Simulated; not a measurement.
# Magnetic state of Mn2N from several starts, part 2 of 2

Aim: find out whether Mn2N carries moments, and which collinear order costs least.

Plane-wave spin-polarised DFT; first run at PBEsol with U = 5.2 eV on Mn d; each input names its own settings.

So far, largest site moment (μB): step 2 (start 1: ferro ++) 3.49; step 3 (order 2, typed as antiferro +−) 3.48; step 4 (run 3 (antiferro q=(0,1/2,1/2) +−−+)) 3.51; step 5 (order 4, typed as antiferro q=(0,1/2,1/2) +−+−) 3.49; step 6 (start 5: antiferro q=(0,1/2,1/2) +−−+) 3.51.

In doubt: couplings from runs with rigid moments are approximate, which bears on exchange couplings and what follows from them.

### Step 7. Start 6: antiferro +−

The same order again, its shells started from the orbital state of the lowest run.

input.yaml

```yaml
crystal:
  lattice:
    - [2.8242717409, 0.0, 0.0]
    - [-1.4121358704, 2.4458910748, 0.0]
    - [0.0, 0.0, 4.401665]
  atoms:
    - { symbol: Mn, position: [0.33333333, 0.66666667, 0.245161], spin: 4.5 }
    - { symbol: Mn, position: [0.66666667, 0.33333333, 0.754839], spin: -4.5 }
    - { symbol: "N", position: [0.0, 0.0, 0.5] }
magnetization:
  spin_polarized: true
kpoints:
  mp_grid: { grid: [12, 12, 6] }
hamiltonian:
  xc: pbesol
  hubbard:
    occupation_matrices:
      a0_more:
        matrix:
          - [0.9797, 0.0, 0.0042, -0.0028, 0.0]
          - [0.0, 0.9513, 0.0, 0.0, 0.0271]
          - [0.0042, 0.0, 0.9304, 0.0308, 0.0]
          - [-0.0028, 0.0, 0.0308, 0.9678, 0.0]
          - [0.0, 0.0271, 0.0, 0.0, 0.9626]
      a0_less:
        matrix:
          - [0.0852, 0.0, 0.0015, 0.0027, 0.0]
          - [0.0, 0.1884, 0.0, 0.0, -0.0662]
          - [0.0015, 0.0, 0.1522, -0.0702, 0.0]
          - [0.0027, 0.0, -0.0702, 0.1254, 0.0]
          - [0.0, -0.0662, 0.0, 0.0, 0.1289]
      a1_more:
        matrix:
          - [0.9797, 0.0, 0.0042, -0.0028, 0.0]
          - [0.0, 0.9513, 0.0, 0.0, 0.0271]
          - [0.0042, 0.0, 0.9304, 0.0308, 0.0]
          - [-0.0028, 0.0, 0.0308, 0.9678, 0.0]
          - [0.0, 0.0271, 0.0, 0.0, 0.9626]
      a1_less:
        matrix:
          - [0.0852, 0.0, 0.0015, 0.0027, 0.0]
          - [0.0, 0.1884, 0.0, 0.0, -0.0662]
          - [0.0015, 0.0, 0.1522, -0.0702, 0.0]
          - [0.0027, 0.0, -0.0702, 0.1254, 0.0]
          - [0.0, -0.0662, 0.0, 0.0, 0.1289]
    sites:
      - { site: 0, l: d, u_eff: 5.2, starting_ns: [{ spin: up, occupation_matrix: a0_more }, { spin: down, occupation_matrix: a0_less }] }
      - { site: 1, l: d, u_eff: 5.2, starting_ns: [{ spin: up, occupation_matrix: a1_less }, { spin: down, occupation_matrix: a1_more }] }
scf:
  occupations: { method: fermi_dirac, width: 0.05 }
  lower_state_search: "off"
checkpoint:
  write: ground.run
  compress: false
  write_wavefunctions: false
  write_every: 100000
```

Launch:

```sh
> dft run input.yaml --threads 2 --pin off --max-ram 5120MiB --backend cpu --events-out ev --progress --plain --runs-dir out
```

The job ended after 56 s (2 threads of Arm Neoverse N1, shared host; peak memory 0.67 GiB; 1.8 min of CPU time).

The run ends antiferromagnetic, with moments up to 3.48 μB, 177 meV an atom below the first run in free energy.

It ends on the same state as the earlier run of this order.

### Step 8. Run 7 (ferro ++)

The same order again, its shells started from the orbital state of the lowest run.

Changes to input.yaml since step 7:

```diff
@@ -7,3 +7,3 @@
     - { symbol: Mn, position: [0.33333333, 0.66666667, 0.245161], spin: 4.5 }
-    - { symbol: Mn, position: [0.66666667, 0.33333333, 0.754839], spin: -4.5 }
+    - { symbol: Mn, position: [0.66666667, 0.33333333, 0.754839], spin: 4.5 }
     - { symbol: "N", position: [0.0, 0.0, 0.5] }
@@ -47,3 +47,3 @@
       - { site: 0, l: d, u_eff: 5.2, starting_ns: [{ spin: up, occupation_matrix: a0_more }, { spin: down, occupation_matrix: a0_less }] }
-      - { site: 1, l: d, u_eff: 5.2, starting_ns: [{ spin: up, occupation_matrix: a1_less }, { spin: down, occupation_matrix: a1_more }] }
+      - { site: 1, l: d, u_eff: 5.2, starting_ns: [{ spin: up, occupation_matrix: a1_more }, { spin: down, occupation_matrix: a1_less }] }
 scf:
```

Run time: 32 s. Hardware: 2 threads; peak memory 0.58 GiB.

The run ends ferromagnetic, with moments up to 3.49 μB.

It ends on the same state as the earlier run of this order.

### Step 9. Ranking

Lowest of the starts tried; no proof of the ground state. Ranking, by row:

```
                 typed order        final state  order kept  energy over the lowest (meV an atom)  energy (meV a magnetic atom)  largest moment (μB)  net moment (μB a cell)  atoms
antiferro q=(0,1/2,1/2) +-+-  antiferromagnetic         yes                                     0                             0                3.493                       0      6
antiferro q=(0,1/2,1/2) +--+  antiferromagnetic         yes                                 74.42                         111.6                3.514                       0      6
                antiferro +-  antiferromagnetic         yes                                   175                         262.4                3.483                       0      3
                    ferro ++      ferromagnetic         yes                                   352                           528                3.491                   7.946      3
```

### Step 10. Against a Heisenberg model

Couplings from a run on the lowest state (rigid moments), the nearest shells, then any above a tenth of the largest J:

```
 pair  distance (Å)  mean J (meV)  range within the shell (meV)
Mn–Mn          2.70         -27.6                           7.9
Mn–Mn          2.77         -30.2                           6.8
Mn–Mn          2.82         -33.8                            25
Mn–Mn          3.91          2.79                           2.9
Mn–Mn          3.96          8.29                            22
Mn–Mn          4.40          4.15                             0
Mn–Mn          4.82          6.39                           8.5
Mn–Mn          4.86          4.29                           4.2
Mn–Mn          4.89          1.44                           6.4
Mn–Mn          6.29          3.17                           3.3
```

With E = −Σ J e·e over ordered pairs, summed pair by pair out to 6.90 Å, the orders cost (meV a magnetic atom):

```
                 typed order  self-consistent  from the couplings
antiferro q=(0,1/2,1/2) +-+-              0.0                 0.0
antiferro q=(0,1/2,1/2) +--+            111.6               -71.8
                antiferro +-            262.4               237.6
                    ferro ++            528.0               339.6
```

### Step 11. Summary of results

| Property | Result |
| --- | --- |
| lowest state found | antiferromagnetic (typed antiferro q=(0,1/2,1/2) +−+−) |
| largest site moment in that state | 3.49 μB |
| net moment a cell in that state | 0 μB |
| next state | antiferromagnetic, 112 meV a magnetic atom higher |

**Reading.** Of the runs that finished, the antiferromagnetic state from the start «antiferro q=(0,1/2,1/2) +−+−» lies lowest, with moments up to 3.49 μB, 112 meV a magnetic atom below the next, another antiferromagnetic state. The moments on Mn change by no more than 1 % between the orders, so they keep their size. A coupling run on the lowest state with moments reads a negative rotation (-359 meV a cell at q = (0.00, 0.25, -0.38) of its cell, a point of a coarse mesh), so another order, collinear or not, may lie lower; for orders in the ranking the self-consistent energies outweigh this reading. The couplings rank the orders otherwise than the self-consistent runs; why was not tested.

Caveats: The k meshes of the cells are not all equivalent, which blurs small differences. Only free energies at a smearing of 0.05 eV are compared; with states at the Fermi level the differences shift at zero width. Only 4 distinct collinear end states were compared; further patterns, canted and longer-period orders are not in the ranking. The cell is a computed entry of a database, at its computed volume; whether it is the phase that this substance takes at low temperature was not checked, so the results belong to this structure alone. The program's own search for lower states was off in the run that this rests on.

[Logs and program files are shortened in this print: banners, set-up blocks, solver, clock and traceback lines can be left out without a mark of their own.]

[Logs are printed without paths, hosts, clocks, repeated set-up lines and the standing remarks that a program may print on its own settings, such as how far it seeks lower states.]

[Hosts, paths, dates, database ids (printed as entryN), source tags and the programs' standing remarks are cut or masked in the printed files.]

[Where a cell is said to come from a database of computed structures, the database is the Materials Project.]
